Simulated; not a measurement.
# GaAs (F-43m): in-plane stress against strain, fitted and tested on a withheld row

System: GaAs (F-43m), 1 Ga and 1 As in the cell. From the study “GaAs (F-43m): modes against biaxial strain in the (111) plane”.

Method: DFT PBE, scalar-relativistic, plane waves, PAW; PAW set soft_1. Settings shared by all rows: cutoff 420 eV, 12×12×12 k-mesh. Only the zone centre was solved, so an instability at another wavevector cannot show here.

Stress is positive in compression; energies are extrapolated to zero smearing, and E0 is that at rest; the edges not held and the atoms are relaxed in each cell.

The table, with one value held back:

```tsv
strain (%)	in-plane stress (GPa)
-4	6.85
-3	4.94
-2	3.16
-1	1.51
0	0.00
1	-1.36
2	-2.62
3	?
4	-4.79
```

Choose a law, fit it, and give the withheld in-plane stress (strain = 3 %).

**Law.** Hooke's law makes the stress proportional to the strain at first, and higher-order elasticity bends the line, so a cubic is fitted; stress is positive in compression. In symbols, σ = c0 + c1 x + c2 x² + c3 x³, x in %, with in-plane stress in GPa.

**Fit.** Least squares on 8 rows gives c0 = 0.01039, c1 = -1.4408, c2 = 0.063918 and c3 = -9.0909e-4.

```tsv
strain (%)	computed	fit	computed − fit
-4	6.85	6.854	-0.004
-3	4.94	4.933	0.007
-2	3.16	3.155	0.005
-1	1.51	1.516	-0.006
0	0.00	0.010	-0.010
1	-1.36	-1.367	0.007
2	-2.62	-2.623	0.003
4	-4.79	-4.788	-0.002
```

The slope at zero strain gives a biaxial modulus of −100 c1 = 144 GPa in the (111) plane.

**Prediction.** At strain = 3 % the law predicts -3.761 GPa. The computed value is -3.76 GPa, within one unit of its last digit of the prediction. The row lies between fitted rows, so this is an interpolation. The miss is of the size of the rounding of the printed values.

Wall times in the study that this comes from, which may hold more runs than are used here (PBE, GaAs, 2 atoms, k-mesh 12×12×12, cutoff 420 eV), all on 4 threads of Arm Neoverse V1, shared host:

| run | runs | wall time |
| --- | --- | --- |
| cell relaxation | 10 | 4.5 to 21 s each |
| DFPT phonons | 9 | 14 to 40 s each |

[Logs are printed without paths, hosts, clocks, repeated set-up lines and the standing remarks that a program may print on its own settings, such as how far it seeks lower states.]

[Hosts, paths, dates, database ids (printed as entryN), source tags and the programs' standing remarks are cut or masked in the printed files.]
